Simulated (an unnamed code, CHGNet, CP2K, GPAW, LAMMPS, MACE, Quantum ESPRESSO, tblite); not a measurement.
# Codes compared on liquid Na(Cl,I) at 1300 K (64 atoms)

Aim: run liquid Na(Cl,I) at 1300 K (64 atoms) in several programs and set results side by side. A plane-wave run serves as the reference.

Method: Kohn-Sham DFT, PBE, SSSP efficiency 1.3.0 pseudopotentials, plane waves, in Quantum ESPRESSO 7.5.

**1. Set-up**

The cell holds 64 atoms: 32 Na, 17 Cl and 15 I. Cell: a = 13.814 Å, b = 13.814 Å, c = 13.814 Å, α = 90.0°, β = 90.0°, γ = 90.0°. 64 atoms (32 Na, 17 Cl, 15 I) placed at random at 2.04 g/cm³, melted at 1800 K for 10 ps at fixed volume with the Lennard-Jones and Coulomb ion parameters for SPC/E (Joung and Cheatham, J. Phys. Chem. B 112, 9020 (2008)), full charges. Snapshot at the end of a hold of 20 ps at 1300 K and fixed volume.

**2. Reference: Quantum ESPRESSO, plane waves**

Contents of pw.in:

```
&control
  calculation = 'scf'
  pseudo_dir = './pseudo'
  outdir = './tmp'
  disk_io = 'none'
  tprnfor = .true.
  tstress = .true.
/
&system
  ibrav = 0
  nat = 64
  ntyp = 3
  ecutwfc = 45
  ecutrho = 360
  nosym = .true.
  occupations = 'smearing'
  smearing = 'fd'
  degauss = 0.003675
/
&electrons
  conv_thr = 3.2e-07
  electron_maxstep = 100
  mixing_beta = 0.4
  mixing_mode = 'plain'
  diagonalization = 'david'
/
ATOMIC_SPECIES
Na 22.990 Na.upf
Cl 35.450 Cl.upf
I 126.904 I.upf
CELL_PARAMETERS angstrom
13.81440 0.00000 0.00000
0.00000 13.81440 0.00000
0.00000 0.00000 13.81440
ATOMIC_POSITIONS crystal
Na 0.29931 0.19981 0.65917
Na 0.51559 0.73994 0.52292
Na 0.29170 0.32124 0.37706
Na 0.93833 0.69220 0.99302
Na 0.38375 0.73981 0.79510
Na 0.86930 0.63890 0.25539
Na 0.61228 0.24694 0.81940
Na 0.47919 0.23542 0.03666
Na 0.95071 0.97895 0.79725
Na 0.91408 0.36777 0.46844
Na 0.98249 0.23145 0.81427
Na 0.22352 0.65274 0.46732
[... 48 atom lines left out ...]
I 0.63668 0.12338 0.10740
I 0.06678 0.09912 0.66415
I 0.45479 0.94272 0.71168
I 0.17803 0.28374 0.91879
K_POINTS gamma
```

Command:

```
$ OMP_NUM_THREADS=1 mpirun -np 4 pw.x -in pw.in > output.txt
```

The log of the run:

```text
Program PWSCF
     gamma-point specific algorithms are used
     one sub-group per band group will be used
     scalapack distributed-memory algorithm (size of sub-group:  2*  2 procs)
     Parallelization info
     sticks:   dense  smooth     PW     G-vecs:    dense   smooth      PW
     Min        4880    2436    609               513153   181431   22670
     Max        4882    2440    612               513158   181436   22674
     Sum       19525    9753   2441              2052625   725735   90687
     bravais-lattice index     =            0
     lattice parameter (alat)  =      26.1054  a.u.
     unit-cell volume          =   17790.6855 (a.u.)^3
     number of atoms/cell      =           64
     number of atomic types    =            3
[... lines left out ...]
     number of k points=     1  Fermi-Dirac smearing, width (Ry)=  0.0037
[... lines left out ...]
     total energy              =   -9306.64588160 Ry
[... lines left out ...]
     total energy              =   -9306.96558376 Ry
[... lines left out ...]
     total energy              =   -9306.99573974 Ry
[... lines left out ...]
     total energy              =   -9307.00155415 Ry
[... lines left out ...]
     total energy              =   -9307.00255633 Ry
[... lines left out ...]
     total energy              =   -9307.00287802 Ry
[... lines left out ...]
     total energy              =   -9307.00298458 Ry
[... lines left out ...]
   -51.2717 -51.2540 -51.2024 -51.1713 -51.1625 -51.1193 -51.0882 -51.0855
[...]
5.3559   5.4371   5.4711   5.5136   5.5671   5.6018   5.6485   5.7113
     5.7776   5.8393   5.8925   5.9476   5.9699   6.0190   6.0428   6.0686
     6.1419   6.1881   6.2172
     the Fermi energy is     1.3417 ev
!    total energy              =   -9307.00304165 Ry
     estimated scf accuracy    <       0.00000030 Ry
     smearing contrib. (-TS)   =      -0.00000000 Ry
     internal energy E=F+TS    =   -9307.00304165 Ry
     The total energy is F=E-TS. E is the sum of the following terms:
     one-electron contribution =   -3573.11298748 Ry
     hartree contribution      =    1885.94423619 Ry
     xc contribution           =   -1246.98289451 Ry
     ewald contribution        =   -1564.95859523 Ry
     one-center paw contrib.   =   -4807.89280063 Ry
     convergence has been achieved in   8 iterations
     negative rho (up, down):  2.469E-01 0.000E+00
     Forces acting on atoms (cartesian axes, Ry/au):
     atom    1 type  1   force =    -0.00077121    0.00456929    0.01141035
     atom    2 type  1   force =    -0.00103891   -0.00715583   -0.00140156
     atom    3 type  1   force =     0.00729870   -0.00900735   -0.01168799
[...]
atom   63 type  3   force =     0.00096421   -0.00352955   -0.00886534
     atom   64 type  3   force =    -0.00164365    0.01101158   -0.00407600
     Total force =     0.132567     Total SCF correction =     0.001209
     Computing stress (Cartesian axis) and pressure
     negative rho (up, down):  2.469E-01 0.000E+00
          total   stress  (Ry/bohr**3)                   (kbar)     P=       -9.09
  -0.00005923   0.00000629  -0.00001061           -8.71        0.92       -1.56
   0.00000629  -0.00006171  -0.00000717            0.92       -9.08       -1.05
  -0.00001061  -0.00000717  -0.00006445           -1.56       -1.05       -9.48
     Message from routine punch:
     Nothing written, as per user request (disk_io='none')
```

Elapsed: 3.4 min, on 4 MPI ranks of Arm Neoverse V1, shared host; peak memory 5.1 GiB.

Banners, paths, timers and routine set-up lines are dropped from the logs unmarked, and long logs keep their key lines alone; longer cuts are marked.

Numbers from this run:

```
r.m.s. force component                           : 0.246 eV/Å
longest force                                    : 0.756 eV/Å
pressure                                         : -0.909 GPa
gap (highest filled to lowest empty level) : 1.978 eV
```

**3. Structure statistics**

Pair distribution functions g(r), in bins of 0.2 Å:

| r (Å) | total | Na-Na | Na-Cl | Na-I | Cl-Cl | Cl-I | I-I |
| --- | --- | --- | --- | --- | --- | --- | --- |
| 2.50 | 0.40 | 0.00 | 1.49 | 0.00 | 0.00 | 0.00 | 0.00 |
| 2.70 | 1.59 | 0.00 | 6.00 | 0.00 | 0.00 | 0.00 | 0.00 |
| 2.90 | 1.67 | 0.00 | 4.20 | 2.33 | 0.00 | 0.00 | 0.00 |
| 3.10 | 1.12 | 0.20 | 1.64 | 2.71 | 0.00 | 0.00 | 0.00 |
| 3.30 | 1.23 | 0.19 | 1.61 | 3.25 | 0.00 | 0.00 | 0.00 |
| 3.50 | 0.88 | 0.67 | 0.79 | 1.98 | 0.57 | 0.00 | 0.00 |
| 3.70 | 0.78 | 0.88 | 0.28 | 1.76 | 0.53 | 0.29 | 0.00 |
| 3.90 | 0.91 | 1.21 | 0.65 | 0.56 | 1.90 | 1.37 | 0.00 |
| 4.10 | 1.43 | 2.32 | 0.45 | 1.04 | 3.04 | 1.69 | 1.12 |
| 4.30 | 1.14 | 1.11 | 0.64 | 0.83 | 1.16 | 3.12 | 0.49 |
| 4.50 | 1.17 | 1.42 | 0.76 | 0.65 | 1.78 | 2.02 | 1.39 |
| 4.70 | 1.02 | 1.29 | 0.26 | 0.29 | 2.61 | 1.50 | 3.38 |
| 4.90 | 1.02 | 1.44 | 0.56 | 0.55 | 1.79 | 1.54 | 1.14 |
| 5.10 | 0.90 | 1.26 | 0.51 | 0.67 | 0.85 | 1.11 | 1.77 |
| 5.30 | 0.91 | 0.89 | 0.75 | 0.77 | 0.76 | 1.44 | 1.33 |
| 5.50 | 1.00 | 1.49 | 0.89 | 0.29 | 0.97 | 1.08 | 2.15 |
| 5.70 | 0.82 | 0.88 | 1.13 | 0.87 | 0.22 | 0.52 | 0.29 |
| 5.90 | 1.00 | 0.65 | 1.34 | 1.19 | 0.83 | 0.70 | 1.06 |
| 6.10 | 0.94 | 1.04 | 0.88 | 1.10 | 0.78 | 0.88 | 0.51 |
| 6.30 | 1.09 | 1.14 | 1.70 | 0.88 | 0.18 | 0.93 | 0.47 |
| 6.50 | 0.85 | 0.39 | 1.38 | 0.83 | 0.18 | 0.78 | 1.56 |
| 6.70 | 1.00 | 0.77 | 1.28 | 1.27 | 0.48 | 0.84 | 0.61 |

**4. The ladder**

The programs:
- CHGNet: machine-learned potential, published weights.
- GPAW 26.7.0: PAW with atomic orbitals (LCAO), plane waves or a real-space grid of spacing h.
- MACE: machine-learned potential, published weights.
- Quantum ESPRESSO 7.5: plane waves; labels (QE) give functional, pseudopotential set and cutoffs of waves/density.
- tblite 0.8.0: extended tight binding, driven from Python.

All use the same cell and atoms; the electronic-structure runs use the same k-mesh, and an electronic temperature of 580 K (0.05 eV) where levels are smeared.

Differences are against the plane-wave reference, forces as r.m.s. over components; share is that over the reference's r.m.s. force, slope the least-squares factor from reference forces to these. Total energies of different programs have different zeros and aren't compared.

| run | Δ force, r.m.s. (meV/Å) | share (%) | slope | Δ pressure (GPa) | Δ gap (eV) | cores | CPU time | memory (GiB) |
| --- | --- | --- | --- | --- | --- | --- | --- | --- |
| reference | - | - | - | - | - | 4 | 13 min | 5.1 |
| CHGNet 0.3.0 potential | 75.1 | 30.5 | 0.857 | -0.183 | - | - | - | - |
| CHGNet r2SCAN potential | 91.4 | 37.2 | 0.743 | -0.525 | - | - | - | - |
| GPAW PBE, LCAO dzp, h 0.2 Å | 26.7 | 10.8 | 1.078 | - | -0.0976 | - | - | - |
| GPAW PBE, LCAO sz(dzp), h 0.2 Å (coarse) | 65.0 | 26.4 | 1.194 | - | -0.321 | - | - | - |
| GPAW PBE, grid h 0.18 Å | 12.2 | 4.97 | 0.988 | - | 0.0074 | - | - | - |
| GPAW RPBE, LCAO dzp, h 0.2 Å | 48.0 | 19.5 | 1.128 | - | -0.0086 | - | - | - |
| MACE MP-0b3 medium potential | 64.0 | 26.0 | 0.924 | -0.340 | - | - | - | - |
| QE PBE, gbrv-1.5, 40/200 Ry | 1.29 | 0.526 | 1.002 | 0.0317 | -0.0043 | 4 | 11 min | 2.6 |
| QE PBE, sssp-1.3.0-efficiency, 45/360 Ry, paro | 0.466 | 0.189 | 1.000 | -0.002 | 3.0e-4 | 4 | 28 min | 5.1 |
| tblite GFN1-xTB | 120 | 48.8 | 0.815 | -0.986 | - | - | - | - |

Rows marked coarse were listed beforehand as settings not expected to be converged; some can still land near the reference.

CPU time is summed over cores on a shared host, where runs went side by side, so it is rough. Memory under MPI is the largest rank's times the ranks.

Runs without a result: CP2K GFN1-xTB, diagonalisation (not converged, the SCF not settling).

Within one program, basis, potentials and functional, energies share a zero. Each run against its twin at the usual cutoff or grid and solver:

| run | twin | Δ energy (meV/atom) | Δ force, r.m.s. (meV/Å) | CPU time over the twin's |
| --- | --- | --- | --- | --- |
| QE PBE, sssp-1.3.0-efficiency, 45/360 Ry, paro | sssp-1.3.0-efficiency, 45/360 Ry | 0 | 0.465 | 2.1 |

**5. What came out**

```yaml
reference_r_m_s_force_component: 0.246 eV/Å
nearest_in_forces: QE PBE, sssp-1.3.0-efficiency, 45/360 Ry, paro, 0.19 %
farthest_in_forces: tblite GFN1-xTB, 49 %
```

In words: PBE on plane waves or a grid with other potentials, cutoffs or grids, coarse settings apart, differs from the reference by 0.53 % (QE PBE, gbrv-1.5, 40/200 Ry) to 5.0 % (GPAW PBE, grid h 0.18 Å) of the r.m.s. force; this holds the reference's own error, so differences of a few per cent don't tell which side is nearer the exact PBE result. With the reference's own potentials and cutoffs, another solver or threshold moves forces by 0.19 % (QE PBE, sssp-1.3.0-efficiency, 45/360 Ry, paro). The PBE run in local orbitals, coarse settings apart, differs by 11 % (GPAW PBE, LCAO dzp, h 0.2 Å); basis, grid and potentials can all enter. Tight binding differs by 49 % (tblite GFN1-xTB); it is another model, with fitted parameters of its own, and the xTB methods hold dispersion. Machine-learned potentials differ by 26 % (MACE MP-0b3 medium potential) to 37 % (CHGNet r2SCAN potential); they were trained on other programs' data, some at another functional. Rows with another functional or a dispersion term differ by 20 % (GPAW RPBE, LCAO dzp, h 0.2 Å), which mixes the change of model with differences of basis and potentials. Runs with settings chosen to be coarse differ by 26 % (GPAW PBE, LCAO sz(dzp), h 0.2 Å), their programs' other errors included. GPAW PBE, LCAO sz(dzp), h 0.2 Å stiffens the forces by a factor of 1.19 while following their directions (correlation 0.989); the slopes of the 4 GPAW runs lie between 0.99 and 1.19. At the same functional, gaps differ from the reference's 1.98 eV by between -0.32 and +0.01 eV. In the reference: filled and empty levels are parted by 1.98 eV (on the run's k-points); a semilocal functional tends to put such gaps too low. In a disordered cell it changes from sample to sample and from frame to frame. Periodic xTB results under one method name differ between programs and library versions. The potentials hold different valence shells: 512 electrons in the reference, 448 in GPAW; this bears on differences. The reference's pressure holds the uncorrected Pulay stress of its 45 Ry basis, so small pressure differences, and their order, may be the reference's own error. The frame stands for 1300 K, but pressures are static and levels are smeared at 580 K. Machine-learned potentials mimic data converged in k, so the reference's own k-point error enters their differences. The network of bonds at the start is that of the classical potential that made the cell, and needn't be the one that DFT or experiment would give. The ion parameters were fitted for water, not for melts, so the starting structure of this cell may lie well off the real melt's. The electronic-structure runs sample only Γ, in a cell whose shortest periodic width is 14 Å. Spin–orbit coupling is left out, which matters for the levels of the heavy elements.

[Also dropped from logs without a mark: logging warnings of Python, and SIESTA's first energy breakdown and zero terms.]

[Logs are printed without paths, hosts, clocks, repeated set-up lines and the standing remarks that a program may print on its own settings, such as how far it seeks lower states.]

[Hosts, paths, dates, database ids (printed as entryN), source tags and the programs' standing remarks are cut or masked in the printed files.]
